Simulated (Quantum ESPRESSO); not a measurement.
# ZrO2 (Cubic zirconia): modes at Γ and the response to a field, part 2 of 4

Which modes does ZrO2 (Cubic zirconia) have at the zone centre?

Quantum ESPRESSO 7.5; DFT LDA, scalar-relativistic, plane waves, GBRV ultrasoft pseudopotentials.

So far. Step 2 (A first look): A gap of 3.3 eV opens on this mesh, so the crystal is taken as an insulator; the start stands at -6.5 GPa. Step 4 (Self-consistent run for the response): The cell stands at -0.20 GPa, close enough for stiff modes, while soft ones can move.

The database entry behind the starting cell differs from later determinations by our own check (about 0.5 % short), so it need not match the best structure at ambient conditions.

### 5. Linear response at Γ

At q = 0 one unit cell holds all displacements; symmetry groups them into irreducible representations that are solved one by one. The response to a field gives ε∞ and the Born charges, which polar modes need.

The input, ph.in:

```
phonons
&inputph
   prefix = 'x'
   outdir = './tmp'
   fildyn = 'g.dyn'
   tr2_ph = 1.0d-18
   epsil = .true.
/
0.000000000000 0.000000000000 0.000000000000
```

Launch:

```sh
$ OMP_NUM_THREADS=1 mpirun -n 4 ph.x -nk 4 -in ph.in > ph.out
```

Log:

```text
[banners, grids, parts of the stress and lines that vanish by symmetry left out]
[banner, memory and clock lines left out]
Program PHONON v.7.5

     ./tmp/x.save/

     IMPORTANT: XC functional enforced from input :
     Exchange-correlation= PZ
                           (   1   1   0   0   0   0   0)
     Any further DFT definition will be discarded
     Please, verify this is what you really want

     G-vector sticks info

     Check: negative core charge=   -0.000001

     negative rho (up, down):  6.423E-02 0.000E+00
     Reading collected, re-writing distributed wavefunctions in ./tmp/

     Number and degeneracy of irreps per q-point
       N         xq(1)         xq(2)         xq(3)   N irreps
       1   0.000000000   0.000000000   0.000000000       3
        3   3   3

     Calculation of q =    0.0000000   0.0000000   0.0000000

     phonons

     bravais-lattice index     =            0
     lattice parameter (alat)  =       6.7200  a.u.
     unit-cell volume          =     214.5795 (a.u.)^3
     number of atoms/cell      =            3
     number of atomic types    =            2
     kinetic-energy cut-off    =      55.0000  Ry
     charge density cut-off    =     440.0000  Ry
     convergence threshold     =      1.0E-18
     beta                      =       0.7000
     number of iterations used =            4
     Exchange-correlation= PZ
                           (   1   1   0   0   0   0   0)

     celldm(1)=    6.71998  celldm(2)=    0.00000  celldm(3)=    0.00000
     celldm(4)=    0.00000  celldm(5)=    0.00000  celldm(6)=    0.00000

     crystal axes: (cart. coord. in units of alat)
               a(1) = ( -0.7071  0.0000  0.7071 )
               a(2) = (  0.0000  0.7071  0.7071 )
               a(3) = ( -0.7071  0.7071  0.0000 )

     reciprocal axes: (cart. coord. in units 2 pi/alat)
               b(1) = ( -0.7071 -0.7071  0.7071 )
               b(2) = (  0.7071  0.7071  0.7071 )
               b(3) = ( -0.7071  0.7071 -0.7071 )

     Atoms inside the unit cell:

     Cartesian axes

     site n.  atom      mass           positions (alat units)
        1  Zr     91.2240   tau(    1) = (    0.00000    0.00000    0.00000  )
        2  O      15.9990   tau(    2) = (   -1.06066    1.06066    1.06066  )
        3  O      15.9990   tau(    3) = (   -0.35355    0.35355    0.35355  )

     Computing dynamical matrix for
                    q = (   0.0000000   0.0000000   0.0000000 )

     49 Sym.Ops. (with q -> -q+G )

     G cutoff =  503.3018  (  33487 G-vectors)     FFT grid: ( 45, 45, 45)
     G cutoff =  251.6509  (  11791 G-vectors)  smooth grid: ( 32, 32, 32)
     number of k points=    29
                       cart. coord. in units 2pi/alat
        k(    1) = (   0.0000000   0.0000000   0.0000000), wk =   0.0039062
        k(    2) = (  -0.0883883   0.0883883  -0.0883883), wk =   0.0312500
        k(    3) = (  -0.1767767   0.1767767  -0.1767767), wk =   0.0312500
        [... further k-points left out ...]

     PseudoPot. # 1 for Zr read from file:
     ./pseudo/Zr.upf
     Pseudo is Ultrasoft + core correction, Zval = 12.0
     Using radial grid of  887 points,  6 beta functions with:
                l(1) =   0
                l(2) =   0
                l(3) =   1
                l(4) =   1
                l(5) =   2
                l(6) =   2
     Q(r) pseudized with  6 coefficients,  rinner =    1.200   1.200   1.200
                                                       1.200   1.200

     PseudoPot. # 2 for O  read from file:
     ./pseudo/O.upf
     Pseudo is Ultrasoft + core correction, Zval =  6.0
     Using radial grid of  737 points,  5 beta functions with:
                l(1) =   0
                l(2) =   0
                l(3) =   1
                l(4) =   1
                l(5) =   2
     Q(r) pseudized with  8 coefficients,  rinner =    0.900   0.900   0.900
                                                       0.900   0.900

     Mode symmetry, O_h (m-3m)  point group:

     Electric field:
     Dielectric constant
     Born effective charges as d Force / d E

     Atomic displacements:
     There are    3 irreducible representations

     Representation     1      3 modes -  To be done

     Representation     2      3 modes -  To be done

     Representation     3      3 modes -  To be done

     Alpha used in Ewald sum =   2.8000

     negative rho (up, down):  6.423E-02 0.000E+00

     Electric Fields Calculation

      iter #   1   av.it.:   7.1
      thresh= 1.000E-02 alpha_mix =  0.700 |ddv_scf|^2 =  2.364E-08

      iter #   2   av.it.:  12.8
      thresh= 1.537E-05 alpha_mix =  0.700 |ddv_scf|^2 =  6.947E-10

      iter #   3   av.it.:  12.9
      thresh= 2.636E-06 alpha_mix =  0.700 |ddv_scf|^2 =  3.268E-11

      iter #   4   av.it.:  12.9
      thresh= 5.716E-07 alpha_mix =  0.700 |ddv_scf|^2 =  8.653E-13

      iter #   5   av.it.:  12.8
      thresh= 9.302E-08 alpha_mix =  0.700 |ddv_scf|^2 =  1.777E-14

      iter #   6   av.it.:  12.4
      thresh= 1.333E-08 alpha_mix =  0.700 |ddv_scf|^2 =  3.194E-17

      iter #   7   av.it.:  12.9
      thresh= 5.652E-10 alpha_mix =  0.700 |ddv_scf|^2 =  1.404E-18

      iter #   8   av.it.:  13.2
      thresh= 1.185E-10 alpha_mix =  0.700 |ddv_scf|^2 =  5.454E-21

     End of electric fields calculation

          Dielectric constant in cartesian axis

          (       5.803493641      -0.000000000       0.000000000 )
          (       0.000000000       5.803493641       0.000000000 )
          (      -0.000000000      -0.000000000       5.803493641 )

          Effective charges (d Force / dE) in cartesian axis without acoustic sum rule applied (asr)

           atom    1  Zr    Mean Z*:        5.74332
      Ex  (        5.74332        0.00000       -0.00000 )
      Ey  (        0.00000        5.74332        0.00000 )
      Ez  (        0.00000       -0.00000        5.74332 )
           atom    2  O     Mean Z*:       -2.87093
      Ex  (       -2.87093        0.00000        0.00000 )
      Ey  (        0.00000       -2.87093       -0.00000 )
      Ez  (       -0.00000       -0.00000       -2.87093 )
           atom    3  O     Mean Z*:       -2.87093
      Ex  (       -2.87093        0.00000        0.00000 )
      Ey  (        0.00000       -2.87093       -0.00000 )
      Ez  (        0.00000       -0.00000       -2.87093 )

          Effective charges Sum: Mean:        0.00147
              0.00147        0.00000       -0.00000
              0.00000        0.00147       -0.00000
              0.00000       -0.00000        0.00147

          Effective charges (d Force / dE) in cartesian axis with asr applied:
           atom    1  Zr    Mean Z*:        5.74283
      E*x (        5.74283       -0.00000       -0.00000 )
      E*y (       -0.00000        5.74283        0.00000 )
      E*z (        0.00000        0.00000        5.74283 )
           atom    2  O     Mean Z*:       -2.87142
      E*x (       -2.87142        0.00000        0.00000 )
      E*y (        0.00000       -2.87142        0.00000 )
      E*z (       -0.00000       -0.00000       -2.87142 )
           atom    3  O     Mean Z*:       -2.87142
      E*x (       -2.87142       -0.00000        0.00000 )
      E*y (        0.00000       -2.87142       -0.00000 )
      E*z (        0.00000       -0.00000       -2.87142 )

     Representation #   1 modes #   1   2   3

     Self-consistent Calculation

      iter #   1   av.it.:   7.1
      thresh= 1.000E-02 alpha_mix =  0.700 |ddv_scf|^2 =  7.719E-07

      iter #   2   av.it.:  12.8
      thresh= 8.786E-05 alpha_mix =  0.700 |ddv_scf|^2 =  2.240E-08

      iter #   3   av.it.:  12.6
      thresh= 1.497E-05 alpha_mix =  0.700 |ddv_scf|^2 =  9.400E-12

      iter #   4   av.it.:  13.2
      thresh= 3.066E-07 alpha_mix =  0.700 |ddv_scf|^2 =  9.914E-14

      iter #   5   av.it.:  12.8
      thresh= 3.149E-08 alpha_mix =  0.700 |ddv_scf|^2 =  1.776E-16

      iter #   6   av.it.:  13.0
      thresh= 1.333E-09 alpha_mix =  0.700 |ddv_scf|^2 =  4.247E-18

[...]
End of self-consistent calculation

     Convergence has been achieved

     Representation #   2 modes #   4   5   6

     Self-consistent Calculation

[...]
End of self-consistent calculation

     Convergence has been achieved

     Representation #   3 modes #   7   8   9

     Self-consistent Calculation

      iter #   1   av.it.:   7.9
      thresh= 1.000E-02 alpha_mix =  0.700 |ddv_scf|^2 =  7.998E-07

      iter #   2   av.it.:  13.1
      thresh= 8.943E-05 alpha_mix =  0.700 |ddv_scf|^2 =  5.269E-08

      iter #   3   av.it.:  13.0
      thresh= 2.295E-05 alpha_mix =  0.700 |ddv_scf|^2 =  2.850E-10

      iter #   4   av.it.:  13.0
      thresh= 1.688E-06 alpha_mix =  0.700 |ddv_scf|^2 =  1.705E-12

      iter #   5   av.it.:  12.9
      thresh= 1.306E-07 alpha_mix =  0.700 |ddv_scf|^2 =  1.788E-14

      iter #   6   av.it.:  13.2
      thresh= 1.337E-08 alpha_mix =  0.700 |ddv_scf|^2 =  9.528E-17

      iter #   7   av.it.:  13.3
      thresh= 9.761E-10 alpha_mix =  0.700 |ddv_scf|^2 =  9.474E-19

     End of self-consistent calculation

     Convergence has been achieved

     Number of q in the star =    1
     List of q in the star:
          1   0.000000000   0.000000000   0.000000000

          Dielectric constant in cartesian axis

          (       5.803493641      -0.000000000       0.000000000 )
          (       0.000000000       5.803493641       0.000000000 )
          (      -0.000000000      -0.000000000       5.803493641 )

          Effective charges (d Force / dE) in cartesian axis without acoustic sum rule applied (asr)

           atom    1  Zr    Mean Z*:        5.74332
      Ex  (        5.74332        0.00000       -0.00000 )
      Ey  (        0.00000        5.74332        0.00000 )
      Ez  (        0.00000       -0.00000        5.74332 )
           atom    2  O     Mean Z*:       -2.87093
      Ex  (       -2.87093        0.00000        0.00000 )
      Ey  (        0.00000       -2.87093       -0.00000 )
      Ez  (       -0.00000       -0.00000       -2.87093 )
           atom    3  O     Mean Z*:       -2.87093
      Ex  (       -2.87093        0.00000        0.00000 )
      Ey  (        0.00000       -2.87093       -0.00000 )
      Ez  (        0.00000       -0.00000       -2.87093 )

          Effective charges Sum: Mean:        0.00147
              0.00147        0.00000       -0.00000
              0.00000        0.00147       -0.00000
              0.00000       -0.00000        0.00147

          Effective charges (d Force / dE) in cartesian axis with asr applied:
           atom    1  Zr    Mean Z*:        5.74283
      E*x (        5.74283       -0.00000       -0.00000 )
      E*y (       -0.00000        5.74283        0.00000 )
      E*z (        0.00000        0.00000        5.74283 )
           atom    2  O     Mean Z*:       -2.87142
      E*x (       -2.87142        0.00000        0.00000 )
      E*y (        0.00000       -2.87142        0.00000 )
      E*z (       -0.00000       -0.00000       -2.87142 )
           atom    3  O     Mean Z*:       -2.87142
      E*x (       -2.87142       -0.00000        0.00000 )
      E*y (        0.00000       -2.87142       -0.00000 )
      E*z (        0.00000       -0.00000       -2.87142 )

     Diagonalizing the dynamical matrix

     q = (    0.000000000   0.000000000   0.000000000 )

 **************************************************************************
     freq (    1) =      -0.266560 [THz] =      -8.891500 [cm-1]
     freq (    2) =      -0.266560 [THz] =      -8.891500 [cm-1]
     freq (    3) =      -0.266560 [THz] =      -8.891500 [cm-1]
     freq (    4) =       7.915501 [THz] =     264.032708 [cm-1]
     freq (    5) =       7.915501 [THz] =     264.032708 [cm-1]
     freq (    6) =       7.915501 [THz] =     264.032708 [cm-1]
     freq (    7) =      17.442011 [THz] =     581.802872 [cm-1]
     freq (    8) =      17.442011 [THz] =     581.802872 [cm-1]
     freq (    9) =      17.442011 [THz] =     581.802872 [cm-1]
 **************************************************************************

     Mode symmetry, O_h (m-3m)  point group:

     freq (   1-   3) =         -8.9  [cm-1]   --> T_1u G_15  G_4- I
     freq (   4-   6) =        264.0  [cm-1]   --> T_1u G_15  G_4- I
     freq (   7-   9) =        581.8  [cm-1]   --> T_2g G_25' G_5+ R
```

It took 81 s on 4 MPI ranks of AMD EPYC 7B13 (Zen 3), shared host.

This step gave:

```
miss of the charge sum rule                                       : 0.001460 e
largest acoustic frequency at the zone centre before the sum rule : -8.89 cm⁻¹
highest optical zone-centre mode (no LO-TO term)                  : 581.8 cm⁻¹
lowest optical zone-centre mode                                   : 264.0 cm⁻¹
mean high-frequency dielectric constant                           : 5.803
largest Born charge in size (third of the trace)                  : 5.743 e
```

Born charge (rows field, columns displacement), before the sum rule (e), principal values of the symmetric part by kind of site:

| atom | atoms with these values | low | middle | high | mean |
| --- | --- | --- | --- | --- | --- |
| Zr1 | 1 | 5.74 | 5.74 | 5.74 | 5.74 |
| O2 | 2 | -2.87 | -2.87 | -2.87 | -2.87 |

In full for Zr1:

```
5.74 0.00 0.00
0.00 5.74 0.00
0.00 0.00 5.74
```

High-frequency dielectric tensor:

```
5.80 0.00 0.00
0.00 5.80 0.00
0.00 0.00 5.80
```

The acoustic modes at Γ come out as far as 8.9 cm⁻¹ from zero, where they should vanish, a small numerical error; the Born charges miss their sum rule by 0.0015 e, which is good.

### 6. Zone-centre analysis

A rigid shift of the crystal must cost nothing, but grids and finite bases break this; the acoustic sum rule is imposed before the matrix is diagonalised again. With Born charges the intensities follow, and the static dielectric tensor.

The input, dynmat.in:

```
&input
   fildyn = 'g.dyn'
   asr = 'simple'
   fileig = 'dynmat.eig'
   lperm = .true.
/
```

Launch:

```sh
$ dynmat.x -in dynmat.in > dynmat.out
```

Log:

```text
[banner, memory and clock lines left out]
Program DYNMAT v.7.5

     Reading Dynamical Matrix from file g.dyn
     ...Force constants read
     ...epsilon and Z* read
     A direction for q was not specified:TO-LO splitting will be absent

     Polarizability (A^3 units)
     multiply by 0.384443 for Clausius-Mossotti correction
        12.154554    0.000000   -0.000000
        -0.000000   12.154554   -0.000000
         0.000000    0.000000   12.154554

     IR activities are in (D/A)^2/amu units

# mode   [cm-1]    [THz]      IR
    1     -0.00   -0.0000    0.0000
    2     -0.00   -0.0000    0.0000
    3      0.00    0.0000    0.0000
    4    264.30    7.9237   32.1201
    5    264.30    7.9237   32.1201
    6    264.30    7.9237   32.1201
    7    581.96   17.4466    0.0000
    8    581.96   17.4466    0.0000
    9    581.96   17.4466    0.0000

Electronic dielectric permittivity tensor (relative, adimensional)
         5.803494    0.000000   -0.000000
        -0.000000    5.803494   -0.000000
         0.000000    0.000000    5.803494

 ... with zone-center polar mode contributions
        36.644562   -0.000000    0.000000
        -0.000000   36.644562   -0.000000
         0.000000   -0.000000   36.644562

[end of the log left out, with the tail of the file of modes that dynmat.x writes under the same name]
```

Wall time 0.61 s (1 thread).

This step gave:

| Property | Result |
| --- | --- |
| highest optical zone-centre mode (no LO-TO term) | 582.0 cm⁻¹ |
| lowest optical zone-centre mode | 264.3 cm⁻¹ |
| mean static dielectric constant | 36.64 |

Unit eigenvectors of the mass-weighted matrix after the sum rule; no LO-TO term. The modes at Γ (shares of kinetic energy by element, %):

| mode | frequency (cm⁻¹) | symmetry | Zr % | O % |
| --- | --- | --- | --- | --- |
| 1 | 0.0 | acoustic | 74 | 26 |
| 2 | 0.0 | acoustic | 74 | 26 |
| 3 | 0.0 | acoustic | 74 | 26 |
| 4 | 264.3 | T1u | 26 | 74 |
| 5 | 264.3 | T1u | 26 | 74 |
| 6 | 264.3 | T1u | 26 | 74 |
| 7 | 582.0 | T2g | 0 | 100 |
| 8 | 582.0 | T2g | 0 | 100 |
| 9 | 582.0 | T2g | 0 | 100 |

Displacements in mode 4 (264.3 cm⁻¹), the largest set to 1:
```
Zr1  0.02 -0.35  0.08
O2  -0.06  1.00 -0.24
O3  -0.06  1.00 -0.24
```

Displacements in mode 8 (582.0 cm⁻¹), the largest set to 1:
```
Zr1  0.00  0.00  0.00
O2   0.00  0.00  1.00
O3   0.00  0.00 -1.00
```

Degenerate modes summed, no LO-TO term. Infrared lines, with heights relative to the strongest:

| position (cm⁻¹) | lines merged | label | IR intensity, relative |
| --- | --- | --- | --- |
| 264 | 3 | T1u | 100 |
| 582 | 3 | T2g | 0.0 |

Static dielectric tensor (ions relaxed, fixed cell):

```
36.64  0.00  0.00
 0.00 36.64  0.00
 0.00  0.00 36.64
```

The rule moves no optical mode by more than 0.3 cm⁻¹.

### 7. The LO-TO splitting (1 0 0)

A longitudinal polar mode sets up a macroscopic field that stiffens it; the term hangs on the direction from which q goes to zero.

The input, dynmat.in:

```
&input
   fildyn = 'g.dyn'
   asr = 'simple'
   fileig = 'dynmat.eig'
   q(1) = 1.0
   q(2) = 0.0
   q(3) = 0.0
/
```

Launch:

```sh
$ dynmat.x -in dynmat.in > dynmat.out
```

Log:

```text
[banner, memory and clock lines left out]
Program DYNMAT v.7.5

     Reading Dynamical Matrix from file g.dyn
     ...Force constants read
     ...epsilon and Z* read

     Polarizability (A^3 units)
     multiply by 0.384443 for Clausius-Mossotti correction
        12.154554    0.000000   -0.000000
        -0.000000   12.154554   -0.000000
         0.000000    0.000000   12.154554

     IR activities are in (D/A)^2/amu units

# mode   [cm-1]    [THz]      IR
    1     -0.00   -0.0000    0.0000
    2      0.00    0.0000    0.0000
    3      0.00    0.0000    0.0000
    4    264.30    7.9237   32.1201
    5    264.30    7.9237   32.1201
    6    581.96   17.4466    0.0000
    7    581.96   17.4466    0.0000
    8    581.96   17.4466    0.0000
    9    664.15   19.9106   32.1201

[end of the log left out, with the tail of the file of modes that dynmat.x writes under the same name]
```

Elapsed: 0.6 s, on 1 thread.

This step gave:

| Property | Result |
| --- | --- |
| highest mode moved by the LO-TO term | 664.1 cm⁻¹ |

Zone-centre frequencies as printed; negative means imaginary. Modes:

| mode | frequency (cm⁻¹) |
| --- | --- |
| 1 | 0 |
| 2 | 0 |
| 3 | 0 |
| 4 | 264.3 |
| 5 | 264.3 |
| 6 | 582 |
| 7 | 582 |
| 8 | 582 |
| 9 | 664.1 |

The field moves one mode, from 264 to 664 cm⁻¹; the others stay.

### 8. Self-consistent run for the response, volume × 0.94

Bonds stiffen under compression, so frequencies follow the volume; the atoms are not relaxed anew.

The input, scf.in:

```
&control
   calculation = 'scf'
   prefix = 'x'
   outdir = './tmp'
   pseudo_dir = './pseudo'
   tprnfor = .true.
   tstress = .true.
/
&system
   ibrav = 0
   nat = 3
   ntyp = 2
   ecutwfc = 55.0
   ecutrho = 440.0
   occupations = 'fixed'
   nbnd = 14
/
&electrons
   conv_thr = 1.0d-12
   mixing_beta = 0.7
   electron_maxstep = 100
/
ATOMIC_SPECIES
 Zr     91.2240  Zr.upf
 O      15.9990  O.upf
CELL_PARAMETERS angstrom
    -2.463182017    0.000000000    2.463182017
     0.000000000    2.463182017    2.463182017
    -2.463182017    2.463182017    0.000000000
ATOMIC_POSITIONS crystal
 Zr     0.000000000   0.000000000   0.000000000
 O      0.750000000   0.750000000   0.750000000
 O      0.250000000   0.250000000   0.250000000
K_POINTS automatic
 8 8 8 0 0 0
```

Launch:

```sh
$ OMP_NUM_THREADS=1 mpirun -n 4 pw.x -nk 4 -in scf.in > scf.out
```

Log:

```text
[banners, grids, parts of the stress and lines that vanish by symmetry left out]
[banner, memory and clock lines left out]
Program PWSCF v.7.5

[...]
kinetic-energy cutoff     =      55.0000  Ry
     charge density cutoff     =     440.0000  Ry
     scf convergence threshold =      1.0E-12
[...]
Exchange-correlation= SLA  PZ   NOGX NOGC
                           (   1   1   0   0   0   0   0)
[...]
48 Sym. Ops., with inversion, found
[...]
number of k points=    29
[...]
End of self-consistent calculation
[...]
highest occupied, lowest unoccupied level (ev):    13.5659   17.0708
!    total energy              =    -164.35237222 Ry
[...]
convergence has been achieved in  17 iterations
[...]
atom    1 type  1   force =     0.00000000    0.00000000    0.00000000
     atom    2 type  2   force =     0.00000000    0.00000000    0.00000000
     atom    3 type  2   force =     0.00000000    0.00000000    0.00000000
     Total force =     0.000000     Total SCF correction =     0.000000
[...]
total   stress  (Ry/bohr**3)                   (kbar)     P=      188.28
[...]
XML data file, charge density, pseudopotentials, collected wavefunctions
```

The job ended after 6.4 s (4 MPI ranks).

Read from the output:

| Item | Value |
| --- | --- |
| volume per atom | 9.963 Å³ |
| pressure | 18.83 GPa |
| gap on the k-mesh | 3.505 eV |

(Part 2 of 4 ends here.)

[Host names and launcher messages were left out of these logs when they were recorded.]

[Logs are printed without paths, hosts, clocks, repeated set-up lines and the standing remarks that a program may print on its own settings, such as how far it seeks lower states.]

[Hosts, paths, dates, database ids (printed as entryN), source tags and the programs' standing remarks are cut or masked in the printed files.]
